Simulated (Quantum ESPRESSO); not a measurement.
# SnS2 (Berndtite-2T): functionals and potentials for phonons, part 3 of 6

How much do the vibrations of SnS2 (Berndtite-2T) move from one level of theory to another?

Quantum ESPRESSO 7.5; DFT LDA, scalar-relativistic, plane waves, PseudoDojo norm-conserving pseudopotentials.

So far, highest optical zone-centre mode (no LO-TO term) (cm⁻¹): step 6 (zone-centre analysis) 336.

The database entry behind the starting cell differs from later determinations by our own check (c about 0.5 % short), so it need not match the best structure at ambient conditions.

## (9) The LO-TO splitting (1 1 1)

dynmat.in

```
&INPUT
  fildyn = 'g.dyn'
  asr    = 'crystal'
  fileig = 'dynmat.eig'
  q(1)   = 1.0
  q(2)   = 1.0
  q(3)   = 1.0
/
```

Launch:

```
$ dynmat.x -in dynmat.in > dynmat.out
```

What it wrote:

```text
[banners, grids, parts of the stress and lines that vanish by symmetry left out]
[banner, memory and clock lines left out]
Program DYNMAT v.7.5

     Reading Dynamical Matrix from file g.dyn
     ...Force constants read
     ...epsilon and Z* read
     Acoustic Sum Rule: || Z*(ASR) - Z*(orig)|| =    2.145795E-02
     Acoustic Sum Rule: ||dyn(ASR) - dyn(orig)||=    2.605985E-05

     Polarizability (A^3 units)
     multiply by 0.269060 for Clausius-Mossotti correction
        44.876464    0.000000    0.000000
         0.000000   44.876464    0.000000
         0.000000    0.000000   36.870751

     IR activities are in (D/A)^2/amu units

# mode   [cm-1]    [THz]      IR
    1     -0.00   -0.0000    0.0000
    2     -0.00   -0.0000    0.0000
[...]
8    306.89    9.2004    0.0000
    9    343.30   10.2920    2.9734

[end of the log left out, with the tail of the file of modes that dynmat.x writes under the same name]
```

The job ended after 0.47 s (1 thread of Arm Neoverse V2, shared host).

Read from the output:

```
highest mode moved by the LO-TO term : 343.3 cm⁻¹
```

Zone-centre frequencies as printed; negative means imaginary. Modes:

| mode | frequency (cm⁻¹) |
| --- | --- |
| 1 | 0 |
| 2 | 0 |
| 3 | 0 |
| 4 | 205.8 |
| 5 | 213.2 |
| 6 | 213.2 |
| 7 | 270 |
| 8 | 306.9 |
| 9 | 343.3 |

The field moves 2 modes; the highest of them now lies at 343 cm⁻¹, where the highest that moved away lay at 336.

## (10) Relaxation, PBEsol, PseudoDojo NC

Each level has its own equilibrium cell, and frequencies belong to that cell.

The potential files change with the level, under the same file names as before.

This step: DFT PBEsol, scalar-relativistic, plane waves, PseudoDojo norm-conserving pseudopotentials (Quantum ESPRESSO 7.5).

relax.in

```
&CONTROL
  calculation   = 'vc-relax'
  prefix        = 'x'
  outdir        = './tmp'
  pseudo_dir    = './pseudo'
  tprnfor       = .true.
  tstress       = .true.
  forc_conv_thr = 2.0d-05
  etot_conv_thr = 1.0d-07
  nstep         = 40
/
&SYSTEM
  ibrav       = 4
  celldm(1)   = 6.86868179
  celldm(3)   = 1.5649356
  nat         = 3
  ntyp        = 2
  ecutwfc     = 86
  occupations = 'fixed'
  nbnd        = 15
/
&ELECTRONS
  conv_thr         = 1.0d-11
  mixing_beta      = 0.7
  electron_maxstep = 100
/
&IONS
/
&CELL
  press_conv_thr = 0.2
/
ATOMIC_SPECIES
 Sn    118.7100  Sn.upf
 S      32.0600  S.upf
ATOMIC_POSITIONS crystal
 Sn     0.000000000   0.000000000   0.000000000
 S      0.333333333   0.666666667   0.258067835
 S      0.666666667   0.333333333   0.741932165
K_POINTS automatic
 9 9 4 0 0 0
```

Launch:

```
$ OMP_NUM_THREADS=1 mpirun -n 4 pw.x -nk 4 -in relax.in > relax.out
```

What it wrote:

```text
[banners, grids, parts of the stress and lines that vanish by symmetry left out]
[banner, memory and clock lines left out]
Program PWSCF v.7.5

[...]
kinetic-energy cutoff     =      86.0000  Ry
     charge density cutoff     =     344.0000  Ry
     scf convergence threshold =      1.0E-11
[...]
energy convergence thresh.=      1.0E-07
     force convergence thresh. =      2.0E-05
     press convergence thresh. =      2.0E-01
     Exchange-correlation= PBESOL
                           (   1   4  10   8   0   0   0)
[...]
12 Sym. Ops., with inversion, found
[...]
number of k points=    43
[...]
End of self-consistent calculation
[...]
highest occupied, lowest unoccupied level (ev):     7.3839    8.5273
!    total energy              =    -201.41733779 Ry
[...]
convergence has been achieved in  11 iterations
[...]
charge density cutoff     =     344.0000  Ry
     scf convergence threshold =      1.0E-13
[...]
press convergence thresh. =      2.0E-01
     Exchange-correlation= PBESOL
                           (   1   4  10   8   0   0   0)
[...]
12 Sym. Ops., with inversion, found
[...]
number of k points=    43
[...]
End of self-consistent calculation
[...]
highest occupied, lowest unoccupied level (ev):     6.0864    7.5158
!    total energy              =    -201.41887249 Ry
[...]
convergence has been achieved in  13 iterations
[...]
atom    1 type  1   force =     0.00000000   -0.00000000    0.00000000
     atom    2 type  2   force =    -0.00000000   -0.00000000   -0.00001246
     atom    3 type  2   force =     0.00000000    0.00000000    0.00001246
     Total force =     0.000018     Total SCF correction =     0.000000
[...]
total   stress  (Ry/bohr**3)                   (kbar)     P=       -0.02
[...]
XML data file, charge density, pseudopotentials, collected wavefunctions
```

Wall time 4 min (4 MPI ranks); 16 min of CPU time.

Relaxation path:

| step | energy less that of the first step (eV) | largest force (eV/Å) | pressure (GPa) | volume (Å³) |
| --- | --- | --- | --- | --- |
| 1 | 0.0000 | 0.1081 | 2.08 | 65.08 |
| 2 | -0.0069 | 0.0200 | 1.02 | 65.77 |
| 3 | -0.0095 | 0.1136 | 0.15 | 66.47 |
| 4 | -0.0103 | 0.1207 | -0.04 | 66.72 |
| 5 | -0.0112 | 0.1133 | -0.14 | 66.95 |
| 6 | -0.0124 | 0.0945 | -0.20 | 67.23 |
| 7 | -0.0140 | 0.0627 | -0.23 | 67.60 |
| 8 | -0.0157 | 0.0160 | -0.21 | 68.10 |
| 9 | -0.0172 | 0.0396 | -0.12 | 68.75 |
| 10 | -0.0182 | 0.0664 | -0.03 | 69.23 |
| 11 | -0.0197 | 0.0717 | 0.07 | 69.82 |
| 12 | -0.0206 | 0.0383 | 0.08 | 70.15 |
| 13 | -0.0207 | 0.0081 | 0.02 | 70.15 |
| 14 | -0.0207 | 0.0005 | 0.00 | 70.10 |
| 15 | -0.0207 | 0.0006 | -0.01 | 70.06 |
| 16 | -0.0207 | 0.0003 | 0.00 | 70.05 |
| 17 | -0.0209 | 0.0003 | 0.00 | 70.05 |

| conventional cell, symmetrised | before | after | change |
| --- | --- | --- | --- |
| a (Å) | 3.635 | 3.655 | +0.6 % |
| b (Å) | 3.635 | 3.655 | +0.6 % |
| c (Å) | 5.688 | 6.054 | +6.4 % |
| volume (Å³/atom) | 21.69 | 23.35 | +7.6 % |

The atoms that moved most (Å, as changes of fractional coordinates times the final cell):

| atom | dx | dy | dz | length |
| --- | --- | --- | --- | --- |
| S2 | 0.000 | 0.000 | -0.086 | 0.086 |
| S3 | 0.000 | 0.000 | 0.086 | 0.086 |

The relaxed structure:

```cif
data_structure
_symmetry_space_group_name_H-M 'P 1'
_symmetry_Int_Tables_number 1
_cell_length_a 3.6554
_cell_length_b 3.6554
_cell_length_c 6.0538
_cell_angle_alpha 90.000
_cell_angle_beta 90.000
_cell_angle_gamma 120.000
_cell_volume 70.05
loop_
_atom_site_label
_atom_site_type_symbol
_atom_site_fract_x
_atom_site_fract_y
_atom_site_fract_z
_atom_site_occupancy
Sn1 Sn 0.00000 0.00000 0.00000 1
S2 S 0.33333 0.66667 0.24381 1
S3 S 0.66667 0.33333 0.75619 1
```

Read from the output:

| Item | Value |
| --- | --- |
| volume per atom | 23.35 Å³ |
| pressure | -0.002333 GPa |
| gap on the k-mesh | 1.429 eV |

The volume changes by +7.6 % from the cell with which this run began.

## (11) Ground state, PBEsol, PseudoDojo NC

scf.in

```
&CONTROL
  calculation = 'scf'
  prefix      = 'x'
  outdir      = './tmp'
  pseudo_dir  = './pseudo'
  tprnfor     = .true.
  tstress     = .true.
/
&SYSTEM
  ibrav       = 4
  celldm(1)   = 6.90764515
  celldm(3)   = 1.6561522
  nat         = 3
  ntyp        = 2
  ecutwfc     = 72.0
  occupations = 'fixed'
  nbnd        = 15
/
&ELECTRONS
  conv_thr         = 1.0d-12
  mixing_beta      = 0.7
  electron_maxstep = 100
/
ATOMIC_SPECIES
 Sn    118.7100  Sn.upf
 S      32.0600  S.upf
ATOMIC_POSITIONS crystal
 Sn     0.000000000   0.000000000   0.000000000
 S      0.333333333   0.666666667   0.243808753
 S      0.666666667   0.333333333   0.756191247
K_POINTS automatic
 9 9 4 0 0 0
```

Launch:

```
$ OMP_NUM_THREADS=1 mpirun -n 4 pw.x -nk 4 -in scf.in > scf.out
```

What it wrote:

```text
[banners, grids, parts of the stress and lines that vanish by symmetry left out]
[banner, memory and clock lines left out]
Program PWSCF v.7.5

[...]
kinetic-energy cutoff     =      72.0000  Ry
     charge density cutoff     =     288.0000  Ry
     scf convergence threshold =      1.0E-12
[...]
Exchange-correlation= PBESOL
                           (   1   4  10   8   0   0   0)
[...]
12 Sym. Ops., with inversion, found
[...]
number of k points=    43
[...]
End of self-consistent calculation
[...]
highest occupied, lowest unoccupied level (ev):     6.0864    7.5158
!    total energy              =    -201.41884146 Ry
[...]
convergence has been achieved in  14 iterations
[...]
atom    1 type  1   force =     0.00000000    0.00000000    0.00000000
     atom    2 type  2   force =     0.00000000    0.00000000   -0.00001356
     atom    3 type  2   force =     0.00000000    0.00000000    0.00001356
     Total force =     0.000019     Total SCF correction =     0.000001
[...]
total   stress  (Ry/bohr**3)                   (kbar)     P=       -0.08
[...]
XML data file, charge density, pseudopotentials, collected wavefunctions
```

Elapsed: 17 s, on 4 MPI ranks.

This step gave:

| Property | Result |
| --- | --- |
| pressure | -0.007667 GPa |

## (12) Linear response at Γ, PBEsol, PseudoDojo NC

It starts from a fresh copy of the ground state of step 11.

ph.in

```
phonons
&INPUTPH
  prefix = 'x'
  outdir = './tmp'
  fildyn = 'g.dyn'
  tr2_ph = 1.0d-18
  epsil  = .true.
/
0.000000000000 0.000000000000 0.000000000000
```

Launch:

```
$ OMP_NUM_THREADS=1 mpirun -n 4 ph.x -nk 4 -in ph.in > ph.out
```

What it wrote:

```text
[banners, grids, parts of the stress and lines that vanish by symmetry left out]
[banner, memory and clock lines left out]
Program PHONON v.7.5

[...]
Exchange-correlation= PBESOL
                           (   1   4  10   8   0   0   0)
[...]
kinetic-energy cut-off    =      72.0000  Ry
     charge density cut-off    =     288.0000  Ry
     convergence threshold     =      1.0E-18
[...]
Exchange-correlation= PBESOL
                           (   1   4  10   8   0   0   0)
[...]
q = (   0.0000000   0.0000000   0.0000000 )
     13 Sym.Ops. (with q -> -q+G )
     G cutoff =  348.0910  (  39031 G-vectors)     FFT grid: ( 40, 40, 64)
     number of k points=    43
[...]
Mode symmetry, D_3d (-3m)  point group:
[...]
Dielectric constant
[...]
End of electric fields calculation
          Dielectric constant in cartesian axis
          (       8.586007490       0.000000000       0.000000000 )
[...]
atom    2  S     Mean Z*:       -1.91785
[...]
atom    3  S     Mean Z*:       -1.91785
[...]
q = (    0.000000000   0.000000000   0.000000000 )
[...]
freq (    1) =      -0.241454 [THz] =      -8.054035 [cm-1]
     freq (    2) =      -0.238709 [THz] =      -7.962459 [cm-1]
     freq (    3) =      -0.238709 [THz] =      -7.962459 [cm-1]
     freq (    4) =       6.009223 [THz] =     200.446119 [cm-1]
     freq (    5) =       6.009223 [THz] =     200.446119 [cm-1]
     freq (    6) =       6.106397 [THz] =     203.687479 [cm-1]
     freq (    7) =       6.106397 [THz] =     203.687479 [cm-1]
     freq (    8) =       9.097255 [THz] =     303.451769 [cm-1]
     freq (    9) =      10.149477 [THz] =     338.550106 [cm-1]
[...]
Mode symmetry, D_3d (-3m)  point group:
     freq (   1-   1) =         -8.1  [cm-1]   --> A_2u L_2'       I
     freq (   2-   3) =         -8.0  [cm-1]   --> E_u  L_3'       I
     freq (   4-   5) =        200.4  [cm-1]   --> E_g  L_3        R
     freq (   6-   7) =        203.7  [cm-1]   --> E_u  L_3'       I
     freq (   8-   8) =        303.5  [cm-1]   --> A_1g L_1        R
     freq (   9-   9) =        338.6  [cm-1]   --> A_2u L_2'       I
```

Wall time 7.7 min (4 MPI ranks).

Read from the output:

* miss of the charge sum rule: 0.02067 e
* largest acoustic frequency at the zone centre before the sum rule: -8.05 cm⁻¹
* highest optical zone-centre mode (no LO-TO term): 338.6 cm⁻¹
* lowest optical zone-centre mode: 200.4 cm⁻¹
* mean high-frequency dielectric constant: 7.629
* largest Born charge in size (third of the trace): 3.830 e

Born charge (rows field, columns displacement), before the sum rule (e), principal values of the symmetric part by kind of site:

| atom | atoms with these values | low | middle | high | mean |
| --- | --- | --- | --- | --- | --- |
| Sn1 | 1 | 1.67 | 4.91 | 4.91 | 3.83 |
| S2 | 2 | -2.47 | -2.47 | -0.84 | -1.92 |

In full for Sn1:

```
4.91 0.00 0.00
0.00 4.91 0.00
0.00 0.00 1.67
```

The acoustic modes at Γ come out as far as 8.1 cm⁻¹ from zero, where they should vanish, a small numerical error; the Born charges miss their sum rule by 0.021 e, which is fair.

## (13) Modes with the sum rule, PBEsol, PseudoDojo NC

dynmat.in

```
&INPUT
  fildyn = 'g.dyn'
  asr    = 'crystal'
  fileig = 'dynmat.eig'
  lperm  = .true.
/
```

Launch:

```
$ dynmat.x -in dynmat.in > dynmat.out
```

What it wrote:

```text
[banners, grids, parts of the stress and lines that vanish by symmetry left out]
[banner, memory and clock lines left out]
Program DYNMAT v.7.5

     Reading Dynamical Matrix from file g.dyn
     ...Force constants read
     ...epsilon and Z* read
     Acoustic Sum Rule: || Z*(ASR) - Z*(orig)|| =    1.725688E-02
     Acoustic Sum Rule: ||dyn(ASR) - dyn(orig)||=    1.099289E-03
     A direction for q was not specified:TO-LO splitting will be absent

     Polarizability (A^3 units)
     multiply by 0.311574 for Clausius-Mossotti correction
        42.289030    0.000000    0.000000
         0.000000   42.289030    0.000000
[...]
IR activities are in (D/A)^2/amu units

# mode   [cm-1]    [THz]      IR
    1     -0.00   -0.0000    0.0000
    2     -0.00   -0.0000    0.0000
[...]
8    303.45    9.0973    0.0000
    9    338.43   10.1457    1.5439

Electronic dielectric permittivity tensor (relative, adimensional)
[...]
... with zone-center polar mode contributions
[...]
-0.000000   18.445892   -0.000000
        -0.000000   -0.000000    6.123988

[end of the log left out, with the tail of the file of modes that dynmat.x writes under the same name]
```

Elapsed: 0.47 s, on 1 thread.

Read from the output:

* highest optical zone-centre mode (no LO-TO term): 338.4 cm⁻¹
* mean static dielectric constant: 14.34

Unit eigenvectors of the mass-weighted matrix after the sum rule; no LO-TO term. Modes at Γ, with each element's share of the kinetic energy:

| mode | frequency (cm⁻¹) | symmetry | Sn % | S % |
| --- | --- | --- | --- | --- |
| 1 | 0.0 | acoustic | 65 | 35 |
| 2 | 0.0 | acoustic | 65 | 35 |
| 3 | 0.0 | acoustic | 65 | 35 |
| 4 | 200.4 | Eg | 0 | 100 |
| 5 | 200.4 | Eg | 0 | 100 |
| 6 | 203.5 | Eu | 35 | 65 |
| 7 | 203.5 | Eu | 35 | 65 |
| 8 | 303.4 | A1g | 0 | 100 |
| 9 | 338.4 | A2u | 35 | 65 |

With PBEsol and PseudoDojo NC the highest optical mode lies at 338 cm⁻¹, +0.8 % from the first level, in a cell 7.6 % larger.

[end of part 3 of 6]

[Host names and launcher messages were left out of these logs when they were recorded.]

[Logs are printed without paths, hosts, clocks, repeated set-up lines and the standing remarks that a program may print on its own settings, such as how far it seeks lower states.]

[Hosts, paths, dates, database ids (printed as entryN), source tags and the programs' standing remarks are cut or masked in the printed files.]
